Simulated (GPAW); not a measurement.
## LiBr (Fm-3m): changed settings of a GW run in GPAW

A base run on LiBr (Fm-3m), then changed inputs.

Calculated with GPAW 26.7.0; PBE and many-body steps on it, plane waves.

### 1. The structure

It takes space group Fm-3m (No. 225, cubic). The conventional cell has a = 5.501 Å, b = 5.501 Å, c = 5.501 Å, α = 90.00°, β = 90.00°, γ = 90.00°. Li has 6 Br at 2.75 Å nearest. Nearest to Br lie 6 Li at 2.75 Å. Farther neighbours and most contacts between anions are not listed.

Coordinates:

```cif
data_structure
_symmetry_space_group_name_H-M 'Fm-3m'
_symmetry_Int_Tables_number 225
_cell_length_a 5.5013
_cell_length_b 5.5013
_cell_length_c 5.5013
_cell_angle_alpha 90.000
_cell_angle_beta 90.000
_cell_angle_gamma 90.000
_cell_volume 166.49
loop_
_atom_site_label
_atom_site_type_symbol
_atom_site_symmetry_multiplicity
_atom_site_Wyckoff_symbol
_atom_site_fract_x
_atom_site_fract_y
_atom_site_fract_z
_atom_site_occupancy
Li1 Li 4 a 0.00000 0.00000 0.00000 1
Br1 Br 4 b 0.50000 0.00000 0.00000 1
```

The cell and positions come from the Crystallography Open Database and are kept as given unless a step says otherwise.

### 2. Base

This step: GPAW 26.7.0; G0W0 on PBE, plane waves, PAW.

Now the one-shot GW correction: screening in the RPA, then the self-energy of the levels asked for.

Contents of run.py:

```python
import json
import numpy as np
from gpaw.mpi import world
from gpaw.response.g0w0 import G0W0

gw = G0W0('full.gpw',
    filename='gw',
    kpts=[0],
    bands=(2, 6),
    ecut=175,
    nbands=218,
    integrate_gamma='WS',
    ppa=True)
gw.calculate()
res = {mode: {k: v for k, v in r.items() if k != 'sigma_eskwn'}
       for mode, r in gw.all_results.items()}

if world.rank == 0:
    with open('result.json', 'w') as f:
        json.dump(res, f, default=lambda x: x.tolist())
```

Command:

```
mpirun -n 4 gpaw python run.py
```

Numbers of over 12 decimals in the logs are rounded to 6 here.

The log of the run:

```text
Using integrator: PointIntegrator
FrequencyGridDescriptor(from 0.000+0.000j to 0.000+27.211j eV, 2 points)
Nonperiodic BCs:  [False False False]
Using integrator: PointIntegrator
FrequencyGridDescriptor(from 0.000+0.000j to 0.000+27.211j eV, 2 points)
Nonperiodic BCs:  [False False False]
  ___  _ _ _
 |   || | | |
 | | || | | |
 |__ ||_____|
 |___|

BZ k-points: Symmetries present (total): 48

  [... matrices ...]
216 k-points: 6 x 6 x 6 Monkhorst-Pack grid + [1/12,1/12,1/12]
16 k-points in the irreducible part of the Brillouin zone
       k-points in crystal coordinates                weights
   0:     0.00000000    0.00000000    0.00000000          1/216
   1:     0.16666667    0.16666667    0.00000000          6/216
   2:     0.16666667    0.16666667    0.16666667          8/216
   3:     0.33333333    0.16666667    0.16666667         12/216
   4:     0.33333333    0.33333333   -0.33333333         12/216
   5:     0.33333333    0.33333333    0.00000000          6/216
   6:     0.33333333    0.33333333    0.16666667         24/216
   7:     0.33333333    0.33333333    0.33333333          8/216
   8:     0.50000000    0.33333333   -0.33333333         24/216
   9:     0.50000000    0.33333333   -0.16666667         12/216
          ...
  15:     0.50000000    0.50000000    0.50000000          4/216

Distributing spins, k-points and bands (1 x 1 x 4) over 4 processes
Number of blocks: 1

Quasi particle states:
k-points (IBZ indices): [0]
Band range: (2, 6)
  [... matrices ...]
Computational parameters:
Plane wave cut-off: 175 eV
Number of bands: 218
Coulomb cutoff: None
Broadening: 0.1 eV

fxc modes: GW
Kernel: RPA
Using Godby-Needs plasmon-pole approximation:
  Fitting energy: i*E0, E0 = 1.000 Hartree
Summing all q:

Calculating screened Coulomb potential
No Coulomb truncation
FrequencyGridDescriptor(from 0.000+0.000j to 0.000+27.211j eV, 2 points)
Removing empty qpoint cache files...

Calculating chi0 body with:
    Ground state adapter containing:
    Number of spins: 1
    Number of kpoints: 216
    Number of irreducible kpoints: 16
    Number of completely occupied states: 4
    Number of partially occupied states: 4
    Occupied states memory: 0.84375 M / cpu

    Linear response parametrization:
    q_c: [1.3877787807814457e-17, 1.3877787807814457e-17, 1.3877787807814457e-17]
    Number of frequency points: 2
    Planewave cutoff: 175.0
    Number of bands: 218
    Number of planewaves: 229
    Broadening (eta): 1e-06
    comm.size: 4
    kncomm.size: 4
    blockcomm.size: 1

    Memory estimate of potentially large arrays:
        chi0_wGG: 1.600372 M / cpu
Integrating chi0 body.

Symmetries of q_c:
    Direct symmetries (Uq -> q): 48
    Indirect symmetries (TUq -> q): 0
In total 48 allowed symmetries.

  [... matrices ...]
16 groups of equivalent kpoints. 92.592593% reduction.

Integral kind: response function
Integrating chi0 head and wings.

Symmetries of q_c:
    Direct symmetries (Uq -> q): 48
    Indirect symmetries (TUq -> q): 0
In total 48 allowed symmetries.

  [... matrices ...]
16 groups of equivalent kpoints. 92.592593% reduction.

Integral kind: response function wings

Calculating chi0 body with:
    Ground state adapter containing:
    Number of spins: 1
    Number of kpoints: 216
    Number of irreducible kpoints: 16
    Number of completely occupied states: 4
    Number of partially occupied states: 4
[... the further q-points ...]

Results:
f:      Occupation numbers
eps:     KS-eigenvalues [eV]
vxc:     KS vxc [eV]
exx:     Exact exchange [eV]
sigma:   Self-energies [eV]
dsigma:  Self-energy derivatives
Z:       Renormalization factors
qp:      QP-energies [eV]

k-point 0 (0): (0.000, 0.000, 0.000)                GW
band       f     eps     vxc     exx   sigma  dsigma       Z      qp
                                                                   GW
   2   1.000   0.844 -16.264 -19.835   1.595  -0.230   0.813  -0.761
   3   1.000   0.844 -16.264 -19.835   1.595  -0.230   0.813  -0.761
   4   0.000   5.781 -10.392  -6.257  -3.398  -0.182   0.846   6.403
   5   0.000  11.387  -9.104  -4.418  -3.756  -0.191   0.839  12.168
```

The job ended after 2.3 min (4 MPI ranks of Intel Xeon 6975P-C (Granite Rapids), shared host; peak memory 1.2 GiB).

This step gave:

```yaml
g0w0_gap_on_the_points_computed: 7.165 eV
least_direct_g0w0_gap_on_the_computed_points: 7.165 eV
z_at_the_valence_top: 0.8128
z_at_the_conduction_bottom: 0.8458
starting_gap_on_the_mesh: 4.936 eV
k_of_the_valence_top: 0, 0, 0
k_of_the_conduction_bottom: 0, 0, 0
```

The gap on the mesh goes from 4.94 eV to 7.16 eV, a correction of +2.23 eV.

### 3. Fit frequency of the plasmon pole

run.py: that of step 2 with these lines changed.

```diff
@@ -12,3 +12,4 @@
     integrate_gamma='WS',
-    ppa=True)
+    ppa=True,
+    E0=5.0)
 gw.calculate()
```

Command:

```
mpirun -n 4 gpaw python run.py
```

The log of the run:

```text
Using integrator: PointIntegrator
FrequencyGridDescriptor(from 0.000+0.000j to 0.000+5.000j eV, 2 points)
Nonperiodic BCs:  [False False False]
Using integrator: PointIntegrator
FrequencyGridDescriptor(from 0.000+0.000j to 0.000+5.000j eV, 2 points)
Nonperiodic BCs:  [False False False]
  ___  _ _ _
 |   || | | |
 | | || | | |
 |__ ||_____|
 |___|

BZ k-points: Symmetries present (total): 48

  [... matrices ...]
216 k-points: 6 x 6 x 6 Monkhorst-Pack grid + [1/12,1/12,1/12]
16 k-points in the irreducible part of the Brillouin zone
       k-points in crystal coordinates                weights
   0:     0.00000000    0.00000000    0.00000000          1/216
   1:     0.16666667    0.16666667    0.00000000          6/216
   2:     0.16666667    0.16666667    0.16666667          8/216
[...]
9:     0.50000000    0.33333333   -0.16666667         12/216
          ...
  15:     0.50000000    0.50000000    0.50000000          4/216

Distributing spins, k-points and bands (1 x 1 x 4) over 4 processes
Number of blocks: 1

Quasi particle states:
k-points (IBZ indices): [0]
Band range: (2, 6)
  [... matrices ...]
Computational parameters:
Plane wave cut-off: 175 eV
Number of bands: 218
Coulomb cutoff: None
Broadening: 0.1 eV

fxc modes: GW
Kernel: RPA
Using Godby-Needs plasmon-pole approximation:
  Fitting energy: i*E0, E0 = 0.184 Hartree
Summing all q:

Calculating screened Coulomb potential
No Coulomb truncation
FrequencyGridDescriptor(from 0.000+0.000j to 0.000+5.000j eV, 2 points)
Removing empty qpoint cache files...

Calculating chi0 body with:
    Ground state adapter containing:
    Number of spins: 1
    Number of kpoints: 216
    Number of irreducible kpoints: 16
    Number of completely occupied states: 4
    Number of partially occupied states: 4
    Occupied states memory: 0.84375 M / cpu

    Linear response parametrization:
    q_c: [1.3877787807814457e-17, 1.3877787807814457e-17, 1.3877787807814457e-17]
    Number of frequency points: 2
    Planewave cutoff: 175.0
    Number of bands: 218
    Number of planewaves: 229
    Broadening (eta): 1e-06
    comm.size: 4
    kncomm.size: 4
    blockcomm.size: 1

    Memory estimate of potentially large arrays:
        chi0_wGG: 1.600372 M / cpu
Integrating chi0 body.

Symmetries of q_c:
    Direct symmetries (Uq -> q): 48
    Indirect symmetries (TUq -> q): 0
In total 48 allowed symmetries.

  [... matrices ...]
16 groups of equivalent kpoints. 92.592593% reduction.

Integral kind: response function
Integrating chi0 head and wings.

Symmetries of q_c:
    Direct symmetries (Uq -> q): 48
    Indirect symmetries (TUq -> q): 0
In total 48 allowed symmetries.

  [... matrices ...]
16 groups of equivalent kpoints. 92.592593% reduction.

Integral kind: response function wings

Calculating chi0 body with:
    Ground state adapter containing:
    Number of spins: 1
    Number of kpoints: 216
    Number of irreducible kpoints: 16
    Number of completely occupied states: 4
    Number of partially occupied states: 4
[... the further q-points ...]

Results:
f:      Occupation numbers
eps:     KS-eigenvalues [eV]
vxc:     KS vxc [eV]
exx:     Exact exchange [eV]
sigma:   Self-energies [eV]
dsigma:  Self-energy derivatives
Z:       Renormalization factors
qp:      QP-energies [eV]

k-point 0 (0): (0.000, 0.000, 0.000)                GW
band       f     eps     vxc     exx   sigma  dsigma       Z      qp
                                                                   GW
   2   1.000   0.844 -16.264 -19.835   1.801  -0.263   0.792  -0.557
   3   1.000   0.844 -16.264 -19.835   1.801  -0.263   0.792  -0.557
   4   0.000   5.781 -10.392  -6.257  -3.236  -0.206   0.829   6.526
   5   0.000  11.387  -9.104  -4.418  -3.627  -0.227   0.815  12.251
```

The job ended after 2.3 min (4 MPI ranks; peak memory 1.2 GiB; 9.1 min of CPU time).

Numbers from this step:

```yaml
g0w0_gap_on_the_points_computed: 7.082 eV
least_direct_g0w0_gap_on_the_computed_points: 7.082 eV
z_at_the_valence_top: 0.7918
z_at_the_conduction_bottom: 0.8290
starting_gap_on_the_mesh: 4.936 eV
k_of_the_valence_top: 0, 0, 0
k_of_the_conduction_bottom: 0, 0, 0
```

Against G0W0 in GPAW (6×6×6 mesh, 218 bands, screening to 175 eV, Godby-Needs plasmon pole), the gap moves by −0.082 eV.

### 4. Wider window of levels

run.py: that of step 3 with these lines changed.

```diff
@@ -8,3 +8,3 @@
     kpts=[0],
-    bands=(2, 6),
+    bands=(0, 8),
     ecut=175,
@@ -12,4 +12,3 @@
     integrate_gamma='WS',
-    ppa=True,
-    E0=5.0)
+    ppa=True)
 gw.calculate()
```

Command:

```
mpirun -n 4 gpaw python run.py
```

The log of the run:

```text
Using integrator: PointIntegrator
FrequencyGridDescriptor(from 0.000+0.000j to 0.000+27.211j eV, 2 points)
Nonperiodic BCs:  [False False False]
Using integrator: PointIntegrator
FrequencyGridDescriptor(from 0.000+0.000j to 0.000+27.211j eV, 2 points)
Nonperiodic BCs:  [False False False]
  ___  _ _ _
 |   || | | |
 | | || | | |
 |__ ||_____|
 |___|

BZ k-points: Symmetries present (total): 48

  [... matrices ...]
216 k-points: 6 x 6 x 6 Monkhorst-Pack grid + [1/12,1/12,1/12]
16 k-points in the irreducible part of the Brillouin zone
[...]
sigma:   Self-energies [eV]
dsigma:  Self-energy derivatives
Z:       Renormalization factors
qp:      QP-energies [eV]

k-point 0 (0): (0.000, 0.000, 0.000)                GW
band       f     eps     vxc     exx   sigma  dsigma       Z      qp
                                                                   GW
   0   1.000 -12.578 -17.882 -26.319   6.964  -0.810   0.552 -13.392
   1   1.000   0.844 -16.264 -19.835   1.595  -0.230   0.813  -0.761
   2   1.000   0.844 -16.264 -19.835   1.595  -0.230   0.813  -0.761
[...]
6   0.000  11.387  -9.104  -4.418  -3.756  -0.191   0.839  12.168
   7   0.000  11.387  -9.104  -4.418  -3.756  -0.191   0.839  12.168
```

Elapsed: 3.2 min, on 4 MPI ranks; peak memory 1.2 GiB; 13 min of CPU time.

Numbers from this step:

```yaml
g0w0_gap_on_the_points_computed: 7.165 eV
least_direct_g0w0_gap_on_the_computed_points: 7.165 eV
starting_gap_on_the_mesh: 4.936 eV
k_of_the_valence_top: 0, 0, 0
k_of_the_conduction_bottom: 0, 0, 0
```

Against G0W0 in GPAW (6×6×6 mesh, 218 bands, screening to 175 eV, Godby-Needs plasmon pole), the gap moves by +0.000 eV.

### 5. Low response cutoff

run.py: that of step 4 with these lines changed.

```diff
@@ -8,4 +8,4 @@
     kpts=[0],
-    bands=(0, 8),
-    ecut=175,
+    bands=(2, 6),
+    ecut=10,
     nbands=218,
```

Command:

```
mpirun -n 4 gpaw python run.py
```

The log of the run:

```text
Using integrator: PointIntegrator
FrequencyGridDescriptor(from 0.000+0.000j to 0.000+27.211j eV, 2 points)
Nonperiodic BCs:  [False False False]
Using integrator: PointIntegrator
FrequencyGridDescriptor(from 0.000+0.000j to 0.000+27.211j eV, 2 points)
Nonperiodic BCs:  [False False False]
  ___  _ _ _
 |   || | | |
 | | || | | |
 |__ ||_____|
 |___|

BZ k-points: Symmetries present (total): 48

  [... matrices ...]
216 k-points: 6 x 6 x 6 Monkhorst-Pack grid + [1/12,1/12,1/12]
16 k-points in the irreducible part of the Brillouin zone
       k-points in crystal coordinates                weights
   0:     0.00000000    0.00000000    0.00000000          1/216
   1:     0.16666667    0.16666667    0.00000000          6/216
   2:     0.16666667    0.16666667    0.16666667          8/216
[...]
9:     0.50000000    0.33333333   -0.16666667         12/216
          ...
  15:     0.50000000    0.50000000    0.50000000          4/216

Distributing spins, k-points and bands (1 x 1 x 4) over 4 processes
Number of blocks: 1

Quasi particle states:
k-points (IBZ indices): [0]
Band range: (2, 6)
  [... matrices ...]
Computational parameters:
Plane wave cut-off: 10 eV
Number of bands: 218
Coulomb cutoff: None
Broadening: 0.1 eV

fxc modes: GW
Kernel: RPA
Using Godby-Needs plasmon-pole approximation:
  Fitting energy: i*E0, E0 = 1.000 Hartree
Summing all q:

Calculating screened Coulomb potential
No Coulomb truncation
FrequencyGridDescriptor(from 0.000+0.000j to 0.000+27.211j eV, 2 points)
Removing empty qpoint cache files...

Calculating chi0 body with:
    Ground state adapter containing:
    Number of spins: 1
    Number of kpoints: 216
    Number of irreducible kpoints: 16
    Number of completely occupied states: 4
    Number of partially occupied states: 4
    Occupied states memory: 0.84375 M / cpu

    Linear response parametrization:
    q_c: [1.3877787807814457e-17, 1.3877787807814457e-17, 1.3877787807814457e-17]
    Number of frequency points: 2
    Planewave cutoff: 10.0
    Number of bands: 218
    Number of planewaves: 1
    Broadening (eta): 1e-06
    comm.size: 4
    kncomm.size: 4
    blockcomm.size: 1

    Memory estimate of potentially large arrays:
        chi0_wGG: 3.0517578125e-05 M / cpu
Integrating chi0 body.

Symmetries of q_c:
    Direct symmetries (Uq -> q): 48
    Indirect symmetries (TUq -> q): 0
In total 48 allowed symmetries.

  [... matrices ...]
16 groups of equivalent kpoints. 92.592593% reduction.

Integral kind: response function
Integrating chi0 head and wings.

Symmetries of q_c:
    Direct symmetries (Uq -> q): 48
    Indirect symmetries (TUq -> q): 0
In total 48 allowed symmetries.

  [... matrices ...]
16 groups of equivalent kpoints. 92.592593% reduction.

Integral kind: response function wings

Calculating chi0 body with:
    Ground state adapter containing:
    Number of spins: 1
    Number of kpoints: 216
    Number of irreducible kpoints: 16
    Number of completely occupied states: 4
    Number of partially occupied states: 4
[... the further q-points ...]

Results:
f:      Occupation numbers
eps:     KS-eigenvalues [eV]
vxc:     KS vxc [eV]
exx:     Exact exchange [eV]
sigma:   Self-energies [eV]
dsigma:  Self-energy derivatives
Z:       Renormalization factors
qp:      QP-energies [eV]

k-point 0 (0): (0.000, 0.000, 0.000)                GW
band       f     eps     vxc     exx   sigma  dsigma       Z      qp
                                                                   GW
   2   1.000   0.844 -16.264 -19.835   2.382  -0.174   0.852  -0.169
   3   1.000   0.844 -16.264 -19.835   2.382  -0.174   0.852  -0.169
   4   0.000   5.781 -10.392  -6.257  -2.909  -0.170   0.855   6.829
   5   0.000  11.387  -9.104  -4.418  -3.183  -0.177   0.849  12.664
```

Elapsed: 78 s, on 4 MPI ranks; peak memory 1.1 GiB; 5.2 min of CPU time.

This step gave:

```
G0W0 gap on the points computed              : 6.997 eV
least direct G0W0 gap on the computed points : 6.997 eV
Z at the valence top                         : 0.8520
Z at the conduction bottom                   : 0.8550
starting gap on the mesh                     : 4.936 eV
k of the valence top                         : 0, 0, 0
k of the conduction bottom                   : 0, 0, 0
```

### 6. Treatment of q = 0

run.py: that of step 5 with these lines changed.

```diff
@@ -9,5 +9,5 @@
     bands=(2, 6),
-    ecut=10,
+    ecut=175,
     nbands=218,
-    integrate_gamma='WS',
+    integrate_gamma='sphere',
     ppa=True)
```

Command:

```
mpirun -n 4 gpaw python run.py
```

The log of the run:

```text
Using integrator: PointIntegrator
FrequencyGridDescriptor(from 0.000+0.000j to 0.000+27.211j eV, 2 points)
Nonperiodic BCs:  [False False False]
Using integrator: PointIntegrator
FrequencyGridDescriptor(from 0.000+0.000j to 0.000+27.211j eV, 2 points)
Nonperiodic BCs:  [False False False]
  ___  _ _ _
 |   || | | |
 | | || | | |
 |__ ||_____|
 |___|

BZ k-points: Symmetries present (total): 48

  [... matrices ...]
216 k-points: 6 x 6 x 6 Monkhorst-Pack grid + [1/12,1/12,1/12]
16 k-points in the irreducible part of the Brillouin zone
[...]
Results:
f:      Occupation numbers
eps:     KS-eigenvalues [eV]
vxc:     KS vxc [eV]
exx:     Exact exchange [eV]
sigma:   Self-energies [eV]
dsigma:  Self-energy derivatives
Z:       Renormalization factors
qp:      QP-energies [eV]

k-point 0 (0): (0.000, 0.000, 0.000)                GW
band       f     eps     vxc     exx   sigma  dsigma       Z      qp
                                                                   GW
   2   1.000   0.844 -16.264 -19.835   1.515  -0.226   0.816  -0.833
   3   1.000   0.844 -16.264 -19.835   1.515  -0.226   0.816  -0.833
   4   0.000   5.781 -10.392  -6.257  -3.326  -0.178   0.849   6.467
   5   0.000  11.387  -9.104  -4.418  -3.669  -0.186   0.843  12.244
```

Elapsed: 2.3 min, on 4 MPI ranks; peak memory 1.2 GiB; 9.1 min of CPU time.

This step gave:

| Quantity | Value |
| --- | --- |
| G0W0 gap on the points computed | 7.300 eV |
| least direct G0W0 gap on the computed points | 7.300 eV |
| starting gap on the mesh | 4.936 eV |
| k of the valence top | 0, 0, 0 |
| k of the conduction bottom | 0, 0, 0 |

Against G0W0 in GPAW (6×6×6 mesh, 218 bands, screening to 175 eV, Godby-Needs plasmon pole), the gap moves by +0.136 eV.

[end of part 1 of 2]

[Paths, hosts, dates, memory and timing lines, banners, echoed tables and standing remarks are left out of the program output.]

[Logs are printed without paths, hosts, clocks, repeated set-up lines and the standing remarks that a program may print on its own settings, such as how far it seeks lower states.]

[Runs of the session that timed out or met a known fault of the program may be left out.]

[Hosts, paths, dates, database ids (printed as entryN), source tags and the programs' standing remarks are cut or masked in the printed files.]
